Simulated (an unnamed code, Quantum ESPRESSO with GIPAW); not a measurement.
# 19F: calculated shieldings against measured shifts

The shieldings are calculated: GIPAW with PBE, plane-wave PAW files from pslibrary 1.0.0 recipes, without spin-orbit coupling and without the macroscopic shape term, which differs by a few ppm between crystals (Quantum ESPRESSO with GIPAW, a patched development version). 

Measured isotropic shifts (zero at CFCl3) beside calculated shieldings:

```
crystal  space group             site       geometry  measured δ (ppm)  σ_iso (ppm)                  source
   CaF2        Fm-3m     bound to Ca4       as given              -108        212.2  arXiv:1105.1645 (2011)
     KF        Fm-3m      bound to K6  atoms relaxed            -133.3        259.1  arXiv:1105.1645 (2011)
    LiF        Fm-3m     bound to Li6  atoms relaxed            -204.3        361.9  arXiv:1105.1645 (2011)
   MgF2     P4_2/mnm     bound to Mg3       as given            -197.3        354.9  arXiv:1105.1645 (2011)
    NaF        Fm-3m     bound to Na6  atoms relaxed            -224.2        386.1  arXiv:1105.1645 (2011)
   ZnF2     P4_2/mnm     bound to Zn3       as given            -200.7        345.8  arXiv:1105.1645 (2011)
   BaF2        Fm-3m     bound to Ba4       as given             -14.3        138.3  arXiv:1105.1645 (2011)
   CdF2        Fm-3m     bound to Cd4       as given            -190.7        336.4  arXiv:1105.1645 (2011)
   ScF3        Pm-3m     bound to Sc2       as given               -36         91.0  arXiv:1105.1645 (2011)
 BaLiF3        Pm-3m  bound to Li2Ba4       as given             -98.2        230.3  arXiv:1105.1645 (2011)
```

Q: Fit σ_iso against δ and judge the accuracy.

Least squares over all points gives σ = 83.1 − 1.340 δ. Shifts read back from the line scatter by 14 ppm r.m.s. over a range of 210 ppm. The misses (ppm): CaF2 +11.6, KF +2.0, LiF -3.8, MgF2 -5.6, NaF -1.9, ZnF2 +4.6, BaF2 -26.9, CdF2 +1.6, ScF3 +30.1, BaLiF3 -11.7. CaF2 and ScF3 are of another kind (F bound to cations with low empty d or f shells (Ca, Sc, Ti, La and kin; for O also their heavier kin), which semilocal functionals deshield too much). Without them σ = 115.1 − 1.181 δ, with a scatter of 5.9 ppm, and the points left out miss that line by +26 and +56 ppm. The slope has a standard error of 0.04: over these points differences of shielding come out too large, though single compounds at the ends of the range weigh much in that.

Wall times in the study that this comes from, which may hold more runs than are used here (PBE), on shared hosts:

| program | run | formula | atoms | k-mesh | cutoff | hardware | runs | wall time |
| --- | --- | --- | --- | --- | --- | --- | --- | --- |
| unnamed code | SCF and fields at the nuclei | BaLiF3; CdF2 | 3 to 5 | 4×4×4 to 6×6×6 | 420 eV | 2 threads of Arm Neoverse V2 | 2 | 1.3 to 1.4 s each |
| unnamed code | SCF and fields at the nuclei | ScF3 | 4 | 4×4×4 | 420 eV | 2 threads of Arm Neoverse N1 | 1 | 4.2 s |
| unnamed code | SCF and fields at the nuclei | BaF2 | 3 | 5×5×5 | 420 eV | 4 threads of Arm Neoverse V1 | 1 | 1.6 s |
| unnamed code | SCF and fields at the nuclei | ZnF2 | 6 | 4×4×6 | 420 eV | 4 threads of Intel Xeon Platinum 8488C (Sapphire Rapids) | 1 | 0.81 s |
| unnamed code | SCF and fields at the nuclei | NaF; LiF; KF | 2 | 6×6×6 to 8×8×8 | 420 eV | 1 thread of Intel Xeon at 2.80GHz (Skylake/Cascade Lake) | 3 | 2.1 to 7.1 s each |
| unnamed code | SCF and fields at the nuclei | MgF2 | 6 | 4×4×6 | 420 eV | 4 threads of Arm Neoverse V2 | 1 | 0.76 s |
| unnamed code | SCF and fields at the nuclei | CaF2 | 3 | 5×5×5 | 420 eV | 4 threads of Arm Neoverse N1 | 1 | 0.89 s |

Each time is that of one step. Some steps read the files of earlier runs, which need not all be listed here.

[Logs are printed without paths, hosts, clocks, repeated set-up lines and the standing remarks that a program may print on its own settings, such as how far it seeks lower states.]

[Hosts, paths, dates, database ids (printed as entryN), source tags and the programs' standing remarks are cut or masked in the printed files.]

[This study's Quantum ESPRESSO runs used a patched development version (8.0dev).]
